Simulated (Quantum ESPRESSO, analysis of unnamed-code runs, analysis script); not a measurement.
# Li2O (Fm-3m):Te_O, transition levels from a 81-atom cell (Quantum ESPRESSO)

At which Fermi levels does Te_O in Li2O (Fm-3m) change its charge? Model: a cell of 81 host atoms with 1 O taken out and 1 Te put in.

Main program and level: Quantum ESPRESSO 7.5; Quantum ESPRESSO plane-wave DFT, PBEsol, GBRV 1.5 PBEsol potentials.

## 1. The structure

The cell holds 81 atoms: 54 Li, 26 O and 1 Te. Its edges and angles: a = 9.719 Å, b = 9.719 Å, c = 9.719 Å, α = 60.0°, β = 60.0°, γ = 60.0°. It derives from Li2O (space group Fm-3m). Nearest the centre at fractional (0.667, 0.333, 0.667): Te72 at 0.00 Å, Li31 at 1.98 Å, Li44 at 1.98 Å, Li68 at 1.98 Å, Li34 at 1.98 Å, Li62 at 1.98 Å, Li58 at 1.98 Å, Li40 at 1.98 Å.

Structure file:

```
CELL_PARAMETERS angstrom
0.00000 6.87259 6.87259
6.87259 0.00000 6.87259
6.87259 6.87259 0.00000
ATOMIC_POSITIONS crystal
Li 0.25000 0.25000 0.25000
Li 0.08333 0.08333 0.08333
O 0.00000 0.00000 0.00000
Li 0.25000 0.25000 0.58333
Li 0.08333 0.08333 0.41667
O 0.00000 0.00000 0.33333
Li 0.25000 0.25000 0.91667
Li 0.08333 0.08333 0.75000
O 0.00000 0.00000 0.66667
Li 0.25000 0.58333 0.25000
Li 0.08333 0.41667 0.08333
O 0.00000 0.33333 0.00000
Li 0.25000 0.58333 0.58333
Li 0.08333 0.41667 0.41667
O 0.00000 0.33333 0.33333
Li 0.25000 0.58333 0.91667
Li 0.08333 0.41667 0.75000
O 0.00000 0.33333 0.66667
Li 0.25000 0.91667 0.25000
Li 0.08333 0.75000 0.08333
O 0.00000 0.66667 0.00000
Li 0.25000 0.91667 0.58333
Li 0.08333 0.75000 0.41667
O 0.00000 0.66667 0.33333
Li 0.25000 0.91667 0.91667
Li 0.08333 0.75000 0.75000
O 0.00000 0.66667 0.66667
Li 0.58333 0.25000 0.25000
Li 0.41667 0.08333 0.08333
O 0.33333 0.00000 0.00000
Li 0.58333 0.25000 0.58333
Li 0.41667 0.08333 0.41667
O 0.33333 0.00000 0.33333
Li 0.58333 0.25000 0.91667
Li 0.41667 0.08333 0.75000
O 0.33333 0.00000 0.66667
Li 0.58333 0.58333 0.25000
Li 0.41667 0.41667 0.08333
O 0.33333 0.33333 0.00000
Li 0.58333 0.58333 0.58333
Li 0.41667 0.41667 0.41667
O 0.33333 0.33333 0.33333
Li 0.58333 0.58333 0.91667
Li 0.41667 0.41667 0.75000
O 0.33333 0.33333 0.66667
Li 0.58333 0.91667 0.25000
Li 0.41667 0.75000 0.08333
O 0.33333 0.66667 0.00000
Li 0.58333 0.91667 0.58333
Li 0.41667 0.75000 0.41667
O 0.33333 0.66667 0.33333
Li 0.58333 0.91667 0.91667
Li 0.41667 0.75000 0.75000
O 0.33333 0.66667 0.66667
Li 0.91667 0.25000 0.25000
Li 0.75000 0.08333 0.08333
O 0.66667 0.00000 0.00000
Li 0.91667 0.25000 0.58333
Li 0.75000 0.08333 0.41667
O 0.66667 0.00000 0.33333
Li 0.91667 0.25000 0.91667
Li 0.75000 0.08333 0.75000
O 0.66667 0.00000 0.66667
Li 0.91667 0.58333 0.25000
Li 0.75000 0.41667 0.08333
O 0.66667 0.33333 0.00000
Li 0.91667 0.58333 0.58333
Li 0.75000 0.41667 0.41667
O 0.66667 0.33333 0.33333
Li 0.91667 0.58333 0.91667
Li 0.75000 0.41667 0.75000
Te 0.66667 0.33333 0.66667
Li 0.91667 0.91667 0.25000
Li 0.75000 0.75000 0.08333
O 0.66667 0.66667 0.00000
Li 0.91667 0.91667 0.58333
Li 0.75000 0.75000 0.41667
O 0.66667 0.66667 0.33333
Li 0.91667 0.91667 0.91667
Li 0.75000 0.75000 0.75000
O 0.66667 0.66667 0.66667
```

Known beforehand: the electronic dielectric constant, 2.94, and the static one, 7.43, from a response run on this crystal (DFPT, PBEsol, ph.x of Quantum ESPRESSO) at that run's own cell.

The cell's shortest repeat is 9.7 Å.

## 2. Quantum ESPRESSO: the charge states

Each charge needs its own total energy at its own relaxed structure. These runs start from structures relaxed at a lower cutoff in the same cell. A uniform background keeps charged cells neutral.

Method: Quantum ESPRESSO plane-wave DFT, PBEsol, GBRV 1.5 PBEsol potentials. One state in full; the table below says how the others differ.

The input, pw.in:

```
&CONTROL
  calculation = 'relax'
  prefix = 'pwscf'
  outdir = './tmp'
  pseudo_dir = './pseudo'
  tprnfor = .true.
  disk_io = 'low'
  nstep = 70
  forc_conv_thr = 0.00097
  etot_conv_thr = 0.0001
/
&SYSTEM
  ibrav = 0
  nat = 81
  ntyp = 3
  ecutwfc = 40
  ecutrho = 324
  nbnd = 167
  occupations = 'fixed'
  nspin = 2
  starting_magnetization(1) = 0.1667
  starting_magnetization(2) = 0.0833
  starting_magnetization(3) = 0.0833
  tot_magnetization = 1
  tot_charge = -1
  nosym = .true.
/
&ELECTRONS
  conv_thr = 8d-08
  electron_maxstep = 100
  mixing_beta = 0.3
/
&IONS
  ion_dynamics = 'bfgs'
/
ATOMIC_SPECIES
Li     6.9400 li_pbesol_v1.4.uspp.F.UPF
O     15.9990 o_pbesol_v1.2.uspp.F.UPF
Te   127.6000 te_pbesol_v1.uspp.F.UPF
CELL_PARAMETERS angstrom
   0.0000000000    6.8725859232    6.8725859232
   6.8725859232    0.0000000000    6.8725859232
   6.8725859232    6.8725859232    0.0000000000
ATOMIC_POSITIONS crystal
Li     0.2489675229    0.2508810750    0.2498530504
Li     0.0841735919    0.0808699418    0.0843166727
[... 6 atom lines left out ...]
O      0.0087055055   -0.0087349762    0.6669993124
[... 5 atom lines left out ...]
O      0.0088431556    0.3334439816    0.3245055649
[... 2 atom lines left out ...]
O      0.0095124304    0.3329631302    0.6664544632
[... 12 atom lines left out ...]
Li     0.5669131816    0.2337190537    0.5677440977
[... 2 atom lines left out ...]
Li     0.5671500393    0.2344441022    0.9642320552
[... 5 atom lines left out ...]
Li     0.5672316865    0.6314023885    0.5666484649
[... 3 atom lines left out ...]
Li     0.3674201075    0.4337328603    0.7668829932
[... 13 atom lines left out ...]
Li     0.9612664335    0.2347893267    0.5686959150
[... 3 atom lines left out ...]
Li     0.7652324107    0.0375106078    0.7662273985
[... 5 atom lines left out ...]
Li     0.7657594631    0.4323728245    0.3703482399
[... 2 atom lines left out ...]
Li     0.7651825566    0.4328054776    0.7657578487
Te     0.6641407337    0.3345064127    0.6672873014
[... 8 atom lines left out ...]
O      0.6661694811    0.6772316864    0.6661250614
K_POINTS crystal
1
0.25 0.25 0.25 1.0
```

The input, pp_potential.in:

```
&INPUTPP
  prefix = 'pwscf'
  outdir = './tmp'
  filplot = 'potential.dat'
  plot_num = 11
/
&PLOT
  nfile = 1
  filepp(1) = 'potential.dat'
  iflag = 3
  output_format = 6
  fileout = 'potential.cube'
/
```

Command:

```
$ OMP_NUM_THREADS=1 mpirun -n 8 pw.x -in pw.in > pw.out
$ OMP_NUM_THREADS=1 mpirun -n 8 pp.x -in pp_potential.in > pp_potential.out
```

Output:

```text
[shortened: banners, details of potentials and solvers, and blank lines are left out]
     Message from routine setup:
     the system is metallic, specify occupations
     one sub-group per band group will be used
     scalapack distributed-memory algorithm (size of sub-group:  2*  2 procs)
     bravais-lattice index     =            0
     lattice parameter (alat)  =      18.3668  a.u.
     unit-cell volume          =    4381.1400 (a.u.)^3
     number of atoms/cell      =           81
     number of atomic types    =            3
     number of electrons       =       325.00 (up: 163.00, down: 162.00)
     number of Kohn-Sham states=          167
     kinetic-energy cutoff     =      40.0000  Ry
     charge density cutoff     =     324.0000  Ry
     scf convergence threshold =      8.0E-08
     mixing beta               =       0.3000
     number of iterations used =            8  plain     mixing
     energy convergence thresh.=      1.0E-04
     force convergence thresh. =      9.7E-04
     Exchange-correlation= SLA  PW   PSX  PSC
                           (   1   4  10   8   0   0   0)
     nstep                     =           70
     crystal axes: (cart. coord. in units of alat)
               a(1) = (   0.000000   0.707107   0.707107 )
               a(2) = (   0.707107   0.000000   0.707107 )
               a(3) = (   0.707107   0.707107   0.000000 )
     PseudoPot. # 1 for Li read from file:
     li_pbesol_v1.4.uspp.F.UPF
     Pseudo is Ultrasoft, Zval =  3.0
     PseudoPot. # 2 for O  read from file:
     o_pbesol_v1.2.uspp.F.UPF
     Pseudo is Ultrasoft + core correction, Zval =  6.0
[...]
number of scf cycles    =   1
     number of bfgs steps    =   0
     energy             new  =   -1646.4483931606 Ry
     new trust radius        =       0.0011732539 bohr
[...]
ATOMIC_POSITIONS (crystal)
Li               0.2489497994        0.2509226562        0.2498169024
[...]
Self-consistent Calculation
     iteration #  1     ecut=    40.00 Ry     beta= 0.30
     total energy              =   -1646.44842975 Ry
     estimated scf accuracy    <       0.00000445 Ry
     total magnetization       =     1.00 Bohr mag/cell
[...]
iteration #  4     ecut=    40.00 Ry     beta= 0.30
[...]
k = 0.1768 0.1768 0.1768 ( 18717 PWs)   bands (ev):
   -39.2488 -39.1941 -39.1743 -39.1737 -39.1422 -39.1398 -39.1394 -39.1320
[...]
k = 0.1768 0.1768 0.1768 ( 18717 PWs)   bands (ev):
   -39.2442 -39.1894 -39.1696 -39.1689 -39.1364 -39.1341 -39.1337 -39.1258
[...]
highest occupied, lowest unoccupied level (ev):     8.3922    8.5407
!    total energy              =   -1646.44843015 Ry
     estimated scf accuracy    <       0.00000002 Ry
[...]
total magnetization       =     1.00 Bohr mag/cell
     absolute magnetization    =     1.15 Bohr mag/cell
     convergence has been achieved in   4 iterations
     Forces acting on atoms (cartesian axes, Ry/au):
     atom    1 type  1   force =     0.00005529   -0.00056852    0.00028505
[...]
Total force =     0.004946     Total SCF correction =     0.000183
[...]
bfgs converged in   2 scf cycles and   1 bfgs steps
[...]
End of BFGS Geometry Optimization
     Final energy             =   -1646.4484301498 Ry
[...]
ATOMIC_POSITIONS (crystal)
Li               0.2489497994        0.2509226562        0.2498169024
[...]
JOB DONE.
```

Run time: 2.3 min. Hardware: 8 MPI ranks of Arm Neoverse V2, shared host; peak memory 2 GiB; 19 min of CPU time.

The runs, on 8 MPI ranks of Arm Neoverse V2, shared host:

| charge | moment held (μB) | k-points | occupations | outcome | force calls | largest force component (eV/Å) | time |
| --- | --- | --- | --- | --- | --- | --- | --- |
| 0 | no spin | one point at (¼, ¼, ¼) | fixed | converged | 2 | 0.021 | 57 s |
| −1 | 1 | one point at (¼, ¼, ¼) | fixed | converged | 2 | 0.020 | 2.3 min |
| +1 | 1 | one point at (¼, ¼, ¼) | 0.01 eV wide | converged | 2 | 0.024 | 2.1 min |

## 3. Corrections and levels

A charged cell interacts with its periodic copies and the background. The energy of a point charge, screened by the host's static dielectric constant, removes the leading part. The potential at far atoms (Gaussian weight of 0.7 Å), less the host's and less the model's, gives a shift, which enters times the charge.

The host is the defect-free supercell at the same k-points; band edges come from the unit cell, dense mesh. Chemical potentials: Li (bcc), O (O2 molecule) and Te (trigonal tellurium), in the same program.

Quantum ESPRESSO, by state, in eV:

| charge | moment (μB) | energy over the host, electrons at the valence top | point-charge term | shift at far sites | its spread | correction |
| --- | --- | --- | --- | --- | --- | --- |
| 0 | 0 | 84.413 | 0.000 | 0.217 | 0.137 | 0.000 |
| −1 | 1 | 90.080 | 0.323 | 0.344 | 0.160 | -0.020 |
| +1 | 1 | 82.883 | 0.323 | 0.188 | 0.138 | 0.511 |

Potentials at atomic sites for charge −1, some of the atoms:

| atom | distance from the model charge, at the starting site (Å) | potential less the host's (eV) | point-charge model (eV) |
| --- | --- | --- | --- |
| Li58 | 2.338 | 0.734 | 0.217 |
| Li40 | 2.365 | 0.740 | 0.208 |
| O18 | 3.329 | 0.336 | 0.007 |
| O66 | 3.337 | 0.342 | 0.006 |
| Li5 | 3.838 | 0.131 | -0.051 |
| Li59 | 3.842 | 0.151 | -0.052 |
| Li8 | 3.845 | 0.136 | -0.052 |
| Li35 | 3.846 | 0.152 | -0.052 |
| Li56 | 3.850 | 0.140 | -0.052 |
| O51 | 4.610 | -0.088 | -0.110 |
| Li22 | 4.987 | 0.357 | -0.090 |
| Li49 | 4.988 | 0.393 | -0.090 |
| Li46 | 4.991 | 0.361 | -0.090 |
| O12 | 5.606 | 0.268 | -0.109 |
| Li32 | 5.941 | 0.385 | -0.113 |
| Li19 | 5.956 | -0.045 | -0.134 |

Levels between the charges obtained, the lowest state of each, in eV from the valence top:

| level | corrected | uncorrected |
| --- | --- | --- |
| (+1/0) | 1.019 | 1.530 |
| (0/−1) | 5.647 | 5.667 |

Limit set by the element alone; other compounds of these elements are not counted. Chemical potentials from the elements' reference states: Li 0.00 eV, O -5.64 eV, Te 0.00 eV. Formation energy by charge state (Li-rich; gap 4.89 eV):

| charge | at valence top (eV) | at conduction bottom (eV) | correction included (eV) |
| --- | --- | --- | --- |
| +1 | 0.97 | 5.86 | 0.51 |
| 0 | 1.99 | 1.99 | 0.00 |
| −1 | 7.64 | 2.75 | -0.02 |

| Fermi level (eV) | lowest formation energy (eV) |
| --- | --- |
| 0.00 | 0.97 |
| 0.44 | 1.41 |
| 0.89 | 1.86 |
| 1.33 | 1.99 |
| 1.78 | 1.99 |
| 2.22 | 1.99 |
| 2.67 | 1.99 |
| 3.11 | 1.99 |
| 3.56 | 1.99 |
| 4.00 | 1.99 |
| 4.45 | 1.99 |
| 4.89 | 1.99 |

Limit set by the element alone; other compounds of these elements are not counted. Chemical potentials from the elements' reference states: O 0.00 eV, Li -2.82 eV, Te 0.00 eV. Formation energies (O-rich), with the Fermi level at the valence top and at the conduction bottom (gap 4.89 eV):

| charge | at valence top (eV) | at conduction bottom (eV) | correction included (eV) |
| --- | --- | --- | --- |
| +1 | 6.61 | 11.50 | 0.51 |
| 0 | 7.63 | 7.63 | 0.00 |
| −1 | 13.28 | 8.39 | -0.02 |

Fermi level (eV), lowest formation energy (eV) and a bar from the least value:
```
     0.00       6.61 
     0.44       7.05 #############
     0.89       7.50 ##########################
     1.33       7.63 ##############################
     1.78       7.63 ##############################
     2.22       7.63 ##############################
     2.67       7.63 ##############################
     3.11       7.63 ##############################
     3.56       7.63 ##############################
     4.00       7.63 ##############################
     4.45       7.63 ##############################
     4.89       7.63 ##############################
```

## 4. Results

```json
{"gap of the host": "4.89 eV", "level (plus 1/0)": "1.02 eV above the valence top", "formation energy at charge plus 1, Fermi level at the valence top, the exchanged atoms from their elements": "6.61 eV", "formation energy at charge 0, Fermi level at the valence top, the exchanged atoms from their elements": "7.63 eV"}
```

**Reading.** With Quantum ESPRESSO, Te_O has (+1/0) at 1.02 eV above the valence top, in a gap of 4.89 eV (charges −1 to +1 were run). The largest correction, 0.511 eV at charge +1, is 0.323 eV from the point charge and 0.188 eV from the shift. Of the steps between neighbouring charges, (0/−1) (5.65 eV) lies outside the gap. Where such a step puts a carrier into a host band, it costs more at these k-points than at the band edge (no band-filling term is applied), and its value means little; where the carrier stays bound, the too small gap or a large relaxation puts the step outside. At charge −1 the highest filled level, taken at these k-points, reaches the height of the host's conduction bottom or passes it, so a bound state there is at best a resonance with the band. The potential shift scatters over the far sites; times the charge that is up to 0.16 eV, a measure of how far the corrections hold. The foreign element is taken from its own standard phase; compounds that it forms with the host's elements would lower its chemical potential, for oxides and fluorides by several eV, and raise these energies as much. The elemental reference is the O2 molecule, taken at 0 K, with no correction of the binding and no zero-point energy. Limits: one k-point off the zone centre stands for the whole zone; PBEsol makes the gap too small and tends to spread out bound carriers; spin–orbit coupling, which can matter with heavy atoms, is left out.

[Logs are printed without paths, hosts, clocks, repeated set-up lines and the standing remarks that a program may print on its own settings, such as how far it seeks lower states.]

[Hosts, paths, dates, database ids (printed as entryN), source tags and the programs' standing remarks are cut or masked in the printed files.]

[Where a table of states has a column of steps, it counts the stored structures, which are thinned; the runs took as many ionic steps or more.]

[For some hosts the program warned that the k-mesh of the response run may be too coarse for force constants and the static dielectric constant; such warnings are not shown here.]
